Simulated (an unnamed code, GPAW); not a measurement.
# ZnCl2 (model structure) sheet: optical absorption, part 2 of 2

Aim: how much light one layer of ZnCl2 (model structure) absorbs, and at which energies. The structure is a model built here, which may or may not match a known phase. The cell is first relaxed with the unnamed code.

GPAW 26.7.0; DFT, LDA, plane-wave PAW (GPAW data sets), scalar-relativistic, RPA, optical limit.

So far: Starting point; Relaxation.

**3. Ground state**

The self-consistent density comes first; it also tells whether there is a gap, which decides the occupations and the need for a Drude term.

This step: DFT, LDA, plane-wave PAW (GPAW data sets), scalar-relativistic, ground state (GPAW 26.7.0).

The cell differs from the one that the last finished run ended in (c 29.289 → 18.910 Å).

gs.py

```python
from ase import Atoms
from ase.dft.bandgap import bandgap
from gpaw import GPAW, PW, FermiDirac

atoms = Atoms(['Zn', 'Cl', 'Cl'],
              cell=[[3.471600225304, 0.000000000029, 0.000000000000],
                    [1.735800112627, 3.006493986911, 0.000000000000],
                    [0.000000000000, 0.000000000000, 18.910000000000]],
              scaled_positions=[[0.666666666667, 0.666666666667, 0.500000000000],
                                [1.000000000000, 1.000000000000, 0.571288759800],
                                [0.333333333333, 0.333333333333, 0.428711240200]],
              pbc=[True, True, False])
atoms.calc = GPAW(mode=PW(450), xc='LDA', kpts={'size': (7, 7, 1), 'gamma': True},
                  occupations=FermiDirac(0.05), maxiter=150, txt='gs.txt')
print('energy (eV)', atoms.get_potential_energy())
print('Fermi level (eV)', atoms.calc.get_fermi_level())
print('valence electrons', atoms.calc.get_number_of_electrons())
print('gap (eV)', bandgap(atoms.calc, output=None)[0])
print('direct gap (eV)', bandgap(atoms.calc, direct=True, output=None)[0])
atoms.calc.write('gs.gpw')
```

Launch:

```sh
$ OMP_NUM_THREADS=1 python gs.py
```

Numbers of over 12 decimals in the logs are rounded to 6 here.

What it wrote:

```text
__  _  _
 | _ |_)|_||  |
 |__||  | ||/\| - 26.7.0

Versions:
  Python: 3.12.14
  ASE:    3.29.0
  Numpy:  2.5.5
  Scipy:  1.18.1
  Libxc:  7.0.0

Input parameters:
  mode=PW(ecut=450.000000),
  kpts=MonkhorstPack(size=(7, 7, 1), gamma=True),
  maxiter=150,
  occupations=Occupations(name='fermi-dirac', width=0.05, fixmagmom=False),
  xc=XC(name='LDA')

Diagonalizing LCAO Hamiltonian
Converting LCAO to pw mode

                 Cl

            Zn

       Cl

Atoms  # Å, Bohr magnetons
|   | symbol |        x |        y |         z |    initial magnetic moments |
| 0 |     Zn | 3.471600 | 2.004329 |  9.455000 | ( 0.0000,  0.0000,  0.0000) |
| 1 |     Cl | 5.207400 | 3.006494 | 10.803070 | ( 0.0000,  0.0000,  0.0000) |
| 2 |     Cl | 1.735800 | 1.002165 |  8.106930 | ( 0.0000,  0.0000,  0.0000) |

Unit cell  # Å
| periodic |        x |        y |         z |   lengths |    angles |
|      yes | 3.471600 | 0.000000 |  0.000000 |  3.471600 | 90.000000 |
|      yes | 1.735800 | 3.006494 |  0.000000 |  3.471600 | 90.000000 |
|       no | 0.000000 | 0.000000 | 18.910000 | 18.910000 | 60.000000 |

Number of symmetries: 6
Symmetry operations  # r_c * U_cc + t_c -> r_c
|   | kind |            matrix            |
| 0 |  E   |  1, 0, 0,  0, 1, 0,  0, 0, 1 |
| 1 |  σ   |  1,-1, 0,  0,-1, 0,  0, 0, 1 |
| 2 |  σ   |  0, 1, 0,  1, 0, 0,  0, 0, 1 |
| 3 |  C3  |  0,-1, 0,  1,-1, 0,  0, 0, 1 |
| 4 |  C3  | -1, 1, 0, -1, 0, 0,  0, 0, 1 |
| 5 |  σ   | -1, 0, 0, -1, 1, 0,  0, 0, 1 |

BZ-sampling:
  Number of BZ points: 49
  Number of IBZ points: 8

  Monkhorst-Pack size: [7, 7, 1]
  Monkhorst-Pack shift: [0, 0, 0]

K-points  # in reciprocal-cell coordinates
|   |                                coordinates |     weight |
| 0 | (  0.00000000,   0.00000000,   0.00000000) | 0.02040816 |
| 1 | (  0.14285714,   0.14285714,   0.00000000) | 0.12244898 |
| 2 | (  0.28571429,   0.14285714,   0.00000000) | 0.12244898 |
| 3 | (  0.28571429,   0.28571429,   0.00000000) | 0.12244898 |
| 4 | (  0.42857143,  -0.28571429,   0.00000000) | 0.12244898 |
| 5 | (  0.42857143,  -0.14285714,   0.00000000) | 0.12244898 |
| 6 | (  0.42857143,   0.28571429,   0.00000000) | 0.24489796 |
| 7 | (  0.42857143,   0.42857143,   0.00000000) | 0.12244898 |

Plane wave coefficients: 4322
Cutoff: 450.000000 eV

Spin-components: 1 (collinear spins)
Bands:           17
Projectors:      16
Spin-degeneracy: 2
Datatype:        complex128

Parallelization:
  kpt:    1
  domain: 1
  band:   1

Density:
  Valence electrons: 26.0
  Components: 1
  Grid points: [18 18 96]
  Charge: 0.0  # |e|

Potential:
  Grid points: [18 18 96]

species:
  Zn:
    name:    Zinc
    id:
    Z:       30.0
    valence: 12
    core:    18
    charge:  0.0  # [|e|]
    compensation charges:
      type: gauss
      rc: 0.37  # [Å]
      lmax: 2
    cutoffs:
      filter: 2.14  # [Å]
      core: 2.28  # [Å]
    projectors
    | kind |    occ | energy [eV] | rcut [Å] |
    |   4s |  2.000 |      -6.218 |    1.286 |
    |   4p |  0.000 |      -1.230 |    1.270 |
    |   3d | 10.000 |     -10.426 |    1.180 |
    |    s |        |      20.994 |    1.286 |
    |    p |        |      25.981 |    1.270 |
    |    d |        |      16.786 |    1.180 |

    Using partial waves for Zn as LCAO basis

  Cl:
    name:    Chlorine
    id:
    Z:       17.0
    valence: 7
    core:    10
    charge:  0.0  # [|e|]
    compensation charges:
      type: gauss
      rc: 0.25  # [Å]
      lmax: 2
    cutoffs:
      filter: 1.40  # [Å]
      core: 1.49  # [Å]
    projectors
    | kind |    occ | energy [eV] | rcut [Å] |
    |   3s |  2.000 |     -20.688 |    0.794 |
    |   3p |  5.000 |      -8.701 |    0.794 |
    |    s |        |       6.523 |    0.794 |
    |    p |        |      18.511 |    0.794 |
    |    d |        |       0.000 |    0.794 |

    Using partial waves for Cl as LCAO basis

Reference energy: -73826.160970  # eV

eigensolver:
  PPCG
  Converge bands: occupied
  niter=2

density mixing:
  MSR1-Mixer
  Pratt-step length: 0.05
  Maximum mixing coefficient: 0.75
  Old densities: 10
  SVD Regularization: 0.005
  Good broyden scale: 1.0
  Trust region scale: 1.0
  Backstep threshold: 4.0
  History deletion threshold: 6.0
  Fourier metric: weight=20.0, sigma=0.015

occupation numbers:
  Fermi-Dirac:
    width: 0.0500  # eV

poisson solver:
  ecut: 3600.000000  # eV

xc functional:
  name: None

convergence criteria:
- Maximum [total energy] change in last 3 cyles: 0.0005 eV / valence electron
- Maximum integral of absolute [dens]ity change: 0.0001 electrons / valence electron
- Maximum integral of absolute [eigenst]ate change: 4e-08 eV^2 / valence electron
maximum number of iterations: 150

SCF iterations
|iter     |      energy | eigst |  dens |
|iter:   1||  -10.031010 | +0.21 |       |
|iter:   2||   -9.972012 | -1.07 | -1.31 |
|iter:   3||   -9.687391 | -1.12 | -1.35 |
|iter:   4||   -9.673962 | -1.94 | -1.81 |
|iter:   5||   -9.673451 | -3.39 | -2.24 |
|iter:   6||   -9.673454c| -4.28 | -2.97 |
|iter:   7||   -9.673458c| -4.65 | -3.67 |
|iter:   8||   -9.673459c| -5.55 | -4.05c|
|iter:   9||   -9.673459c| -6.84 | -4.70c|
|iter:  10||   -9.673459c| -7.67c| -5.30c|

Converged in 10 steps
Energy contributions relative to reference atoms: (reference = -73826.160970)

Energy contributions:
  Kinetic:          17.877236
  Coulomb:         -14.883025
  Zero:             -0.034252
  External:          0.000000
  Xc:              -12.633418
  Entropy:          -0.000000
  Spinorbit:         0.000000
  ----------------------------
  Free energy:      -9.673459
  Extrapolated:     -9.673459

dipole moment: (-19.275188, -11.128535, 0.000022)  # |e|*Ang

Fermi level: -2.157
Eigenvalues  # (at kpt = [0.000, 0.000, 0.000])
| band index |      eig [eV] | occ [0-2] |
|          0 |       -19.455 |     2.000 |
|        ... |               |           |
|          5 |        -9.665 |     2.000 |
|          6 |        -9.665 |     2.000 |
|          7 |        -8.242 |     2.000 |
|          8 |        -5.897 |     2.000 |
|          9 |        -5.389 |     2.000 |
|         10 |        -5.389 |     2.000 |
|         11 |        -4.862 |     2.000 |
|         12 |        -4.862 |     2.000 |
|         13 |        -0.209 |     0.000 |
|         14 |         1.473 |     0.000 |
|         15 |         2.650 |     0.000 |
|         16 |         3.477 |     0.000 |

Gap: 4.653 eV
Transition (v -> c):
  (s=0, k=0, n=12, [0.00, 0.00, 0.00]) -> (s=0, k=0, n=13, [0.00, 0.00, 0.00])
No difference between direct/indirect transitions
vacuum-level: 2.966  # V

--- standard output ---
energy (eV) -9.673459
Fermi level (eV) -2.157030
valence electrons 26.0
gap (eV) 4.652802
direct gap (eV) 4.652802
```

Numbers from this step:

```
energy                 : -9.673 eV
Fermi energy           : -2.157 eV
gap on the k-mesh      : 4.653 eV
direct gap on the mesh : 4.653 eV
electrons              : 26
```

There is a gap, 4.65 eV on this mesh (points off the mesh can give less), so no carriers' term is needed.

**4. Bands for the response**

The response needs many more empty bands than the density does.

This step: DFT, LDA, plane-wave PAW (GPAW data sets), scalar-relativistic, bands at fixed density (GPAW 26.7.0).

nscf.py

```python
from ase.dft.bandgap import bandgap
from gpaw import GPAW, FermiDirac

calc = GPAW('gs.gpw').fixed_density(kpts={'size': (24, 24, 1), 'gamma': True}, nbands=54, convergence={'bands': 48},
                                    occupations=FermiDirac(0.001), txt='nscf.txt')
print('gap (eV)', bandgap(calc, output=None)[0])
print('direct gap (eV)', bandgap(calc, direct=True, output=None)[0])
print('top band over the Fermi level (eV)', min(calc.get_eigenvalues(kpt=k)[47] for k in range(len(calc.get_ibz_k_points()))) - calc.get_fermi_level())
calc.write('full.gpw', mode='all')
```

Launch:

```sh
$ OMP_NUM_THREADS=1 python nscf.py
```

What it wrote:

```text
Diagonalizing LCAO Hamiltonian
Converting LCAO to pw mode
convergence criteria:
- Maximum integral of absolute [eigenst]ate change: 4e-08 eV^2 / valence electron
maximum number of iterations: 150

SCF iterations
|iter     |      energy | eigst |  dens |
|iter:   1||             | +3.61 |       |
|iter:   2||             | +2.42 |       |
|iter:   3||             | +1.94 |       |
|iter:   4||             | +1.30 |       |
|iter:   5||             | +0.69 |       |
|iter:   6||             | -0.03 |       |
|iter:   7||             | -0.67 |       |
|iter:   8||             | -1.39 |       |
|iter:   9||             | -2.02 |       |
|iter:  10||             | -2.72 |       |
|iter:  11||             | -3.34 |       |
|iter:  12||             | -3.97 |       |
|iter:  13||             | -4.53 |       |
|iter:  14||             | -5.00 |       |
|iter:  15||             | -5.49 |       |
|iter:  16||             | -5.87 |       |
|iter:  17||             | -6.38 |       |
|iter:  18||             | -6.74 |       |
|iter:  19||             | -7.13 |       |
|iter:  20||             | -7.57c|       |
SCF steps: 20
  __  _  _
 | _ |_)|_||  |
 |__||  | ||/\| - 26.7.0

Versions:
  Python: 3.12.14
  ASE:    3.29.0
  Numpy:  2.5.5
  Scipy:  1.18.1
  Libxc:  7.0.0

Input parameters:
  mode=PW(ecut=450.000000),
  convergence={'bands': 48},
  gpts=array([18, 18, 96]),
  kpts=MonkhorstPack(size=(24, 24, 1), gamma=True),
  maxiter=150,
  nbands=54,
  occupations=Occupations(name='fermi-dirac', width=0.001, fixmagmom=False),
  parallel={},
  xc=XC(name='LDA')

--- standard output ---
gap (eV) 4.584044
direct gap (eV) 4.652802
top band over the Fermi level (eV) 18.174034
```

Read-outs, printed or worked out from the files:

```
gap on the k-mesh : 4.584 eV
```

**5. Dielectric function, RPA**

Transitions between filled and empty bands, summed over the zone, give the optical response, so mesh, band count and broadening shape it.

The induced potential is part of this response.

This step: DFT, LDA, plane-wave PAW (GPAW data sets), scalar-relativistic, RPA, optical limit (GPAW 26.7.0).

df.py

```python
from gpaw.response.df import DielectricFunction

df = DielectricFunction('full.gpw', frequencies={'type': 'nonlinear', 'domega0': 0.03, 'omega2': 8},
                        ecut=80,
                        eta=0.15,
                        nbands=48,
                        truncation='2D',
                        txt='df.txt')
for direction in ['x', 'z']:
    df.get_polarizability(xc='RPA', direction=direction, filename=f'df_{direction}.csv')
```

Launch:

```sh
$ OMP_NUM_THREADS=1 python df.py
```

What it wrote:

```text
Using integrator: PointIntegrator
NonLinearFrequencyDescriptor(from 0.000 to 38.846 eV, 431 points)
Nonperiodic BCs:  [False False  True]
Using integrator: PointIntegrator
NonLinearFrequencyDescriptor(from 0.000 to 38.846 eV, 431 points)
Nonperiodic BCs:  [False False  True]

Calculating chi0 body with:
    Ground state adapter containing:
    Number of spins: 1
    Number of kpoints: 576
    Number of irreducible kpoints: 61
    Number of completely occupied states: 13
    Number of partially occupied states: 13

    Linear response parametrization:
    q_c: [0.0, 0.0, 0.0]
    Number of frequency points: 431
    Planewave cutoff: 80.0
    Number of bands: 48
    Number of planewaves: 345
    Broadening (eta): 0.15

Integrating chi0 body.

Symmetries of q_c:
    Direct symmetries (Uq -> q): 6
    Indirect symmetries (TUq -> q): 6
In total 12 allowed symmetries.

61 groups of equivalent kpoints. 89.409722% reduction.

Integral kind: spectral function

Calculating chi0 optical extensions with:
    Ground state adapter containing:
    Number of spins: 1
    Number of kpoints: 576
    Number of irreducible kpoints: 61
    Number of completely occupied states: 13
    Number of partially occupied states: 13

    Linear response parametrization:
    Number of frequency points: 431
    Planewave cutoff: 80.0
    Number of bands: 48
    Number of planewaves: 345
    Broadening (eta): 0.15
Integrating chi0 head and wings.

Symmetries of q_c:
    Direct symmetries (Uq -> q): 6
    Indirect symmetries (TUq -> q): 6
In total 12 allowed symmetries.

61 groups of equivalent kpoints. 89.409722% reduction.

Integral kind: spectral function wings
```

This step gave:

* static polarisability along x: 1.264 Å
* strongest absorbance peak: 7.407 eV
* peak absorbance: 14.79 %

The absorbance of the free sheet, E ∥ x has structure finer than the step of the table below, so its rows give means over 0.5 eV, whole bins alone (the curve runs from 0 to 15.0 eV). Peaks (eV: height): 7.38: 14.7, 10.59: 11.1.

Values under the direct gap are tails of Lorentzian lines. Absorbance of the free sheet, E ∥ x against photon energy; means over each step:

| photon energy (eV) | absorbance of the free sheet, E ∥ x (%) |
| --- | --- |
| 0.5 | 9.7e-4 |
| 1.0 | 0.00377 |
| 1.5 | 0.00882 |
| 2.0 | 0.0168 |
| 2.5 | 0.0291 |
| 3.0 | 0.0481 |
| 3.5 | 0.0793 |
| 4.0 | 0.137 |
| 4.5 | 0.290 |
| 5.0 | 1.08 |
| 5.5 | 2.74 |
| 6.0 | 3.90 |
| 6.5 | 8.08 |
| 7.0 | 10.9 |
| 7.5 | 13.8 |
| 8.0 | 10.8 |
| 8.5 | 9.51 |
| 9.0 | 9.32 |
| 9.5 | 8.90 |
| 10.0 | 8.09 |
| 10.5 | 10.4 |
| 11.0 | 9.04 |
| 11.5 | 9.16 |
| 12.0 | 8.18 |
| 12.5 | 8.04 |
| 13.0 | 7.41 |
| 13.5 | 7.33 |
| 14.0 | 6.51 |
| 14.5 | 5.85 |

The Im polarisability per area has structure finer than the step of the table below, so its rows give means over 0.5 eV, whole bins alone (the curve runs from 0 to 15.0 eV). Peaks (eV: height): E ∥ x 7.38: 3.71, 10.59: 1.86; E ∥ z 9.68: 0.135, 11.87: 0.175.

Values under the direct gap are tails of Lorentzian lines. The Im polarisability per area by photon energy; means over each step:

| photon energy (eV) | E ∥ x (Å) | E ∥ z (Å) |
| --- | --- | --- |
| 0.5 | 0.00281 | 1.5e-4 |
| 1.0 | 0.00579 | 3.1e-4 |
| 1.5 | 0.00913 | 4.8e-4 |
| 2.0 | 0.0131 | 6.5e-4 |
| 2.5 | 0.0182 | 8.4e-4 |
| 3.0 | 0.0251 | 0.00106 |
| 3.5 | 0.0354 | 0.00132 |
| 4.0 | 0.0535 | 0.00164 |
| 4.5 | 0.101 | 0.00209 |
| 5.0 | 0.339 | 0.00290 |
| 5.5 | 0.806 | 0.00599 |
| 6.0 | 1.06 | 0.0164 |
| 6.5 | 2.14 | 0.0220 |
| 7.0 | 2.76 | 0.0218 |
| 7.5 | 3.39 | 0.0224 |
| 8.0 | 2.38 | 0.0559 |
| 8.5 | 1.95 | 0.0780 |
| 9.0 | 1.80 | 0.0824 |
| 9.5 | 1.62 | 0.115 |
| 10.0 | 1.38 | 0.109 |
| 10.5 | 1.74 | 0.110 |
| 11.0 | 1.43 | 0.140 |
| 11.5 | 1.38 | 0.170 |
| 12.0 | 1.17 | 0.166 |
| 12.5 | 1.10 | 0.133 |
| 13.0 | 0.969 | 0.123 |
| 13.5 | 0.922 | 0.142 |
| 14.0 | 0.783 | 0.173 |
| 14.5 | 0.674 | 0.203 |

Re polarisability per area against photon energy:

| photon energy (eV) | E ∥ x (Å) | E ∥ z (Å) |
| --- | --- | --- |
| 0.0 | 1.26 | 0.305 |
| 0.5 | 1.27 | 0.305 |
| 1.0 | 1.28 | 0.306 |
| 1.5 | 1.31 | 0.308 |
| 2.0 | 1.34 | 0.309 |
| 2.5 | 1.40 | 0.312 |
| 3.0 | 1.47 | 0.315 |
| 3.5 | 1.57 | 0.319 |
| 4.0 | 1.71 | 0.324 |
| 4.5 | 1.93 | 0.330 |
| 5.0 | 2.32 | 0.338 |
| 5.5 | 2.36 | 0.350 |
| 6.0 | 2.51 | 0.359 |
| 6.5 | 3.07 | 0.359 |
| 7.0 | 1.82 | 0.370 |
| 7.5 | 0.542 | 0.390 |
| 8.0 | -0.0392 | 0.417 |
| 8.5 | -0.0108 | 0.401 |
| 9.0 | 0.0958 | 0.402 |
| 9.5 | -0.257 | 0.415 |
| 10.0 | 0.0171 | 0.378 |
| 10.5 | -0.0396 | 0.407 |
| 11.0 | -0.501 | 0.425 |
| 11.5 | -0.428 | 0.399 |
| 12.0 | -0.589 | 0.361 |
| 12.5 | -0.518 | 0.367 |
| 13.0 | -0.552 | 0.402 |
| 13.5 | -0.563 | 0.435 |
| 14.0 | -0.658 | 0.458 |
| 14.5 | -0.539 | 0.461 |

**6. What came out**

- static polarisability along x: 1.26 Å
- strongest absorbance peak: 7.41 eV
- peak absorbance: 14.8 %

**Reading.** At this level (LDA, RPA) the ZnCl2 sheet has a static in-plane polarisability of 1.26 Å and absorbs 0.0 % of green light at normal incidence. In the base run the highest peak of the absorbance is 14.8 % of normally incident light, at 7.41 eV (E ∥ x, up to 15 eV). On the mesh the gap is 4.58 eV and the least direct gap 4.65 eV, so on this mesh the band edges lie at different points. Excitons and phonon-assisted transitions are missing; LDA gaps are as a rule too small, which pulls the onset down and the polarisability up. The sum runs over mesh points, so small or evenly spaced maxima can still be ripples of the mesh. GPAW gives the polarisability directly, with the Coulomb interaction cut off across the sheet. In this version of GPAW the matrix elements of the optical limit are incomplete, which can lower ε − 1 by up to a tenth where first-row anions or d states rule, and shift it by more in d metals.

[Machine, clock and banner lines and Python warnings are left out of the logs.]

[Logs are printed without paths, hosts, clocks, repeated set-up lines and the standing remarks that a program may print on its own settings, such as how far it seeks lower states.]

[Hosts, paths, dates, database ids (printed as entryN), source tags and the programs' standing remarks are cut or masked in the printed files.]
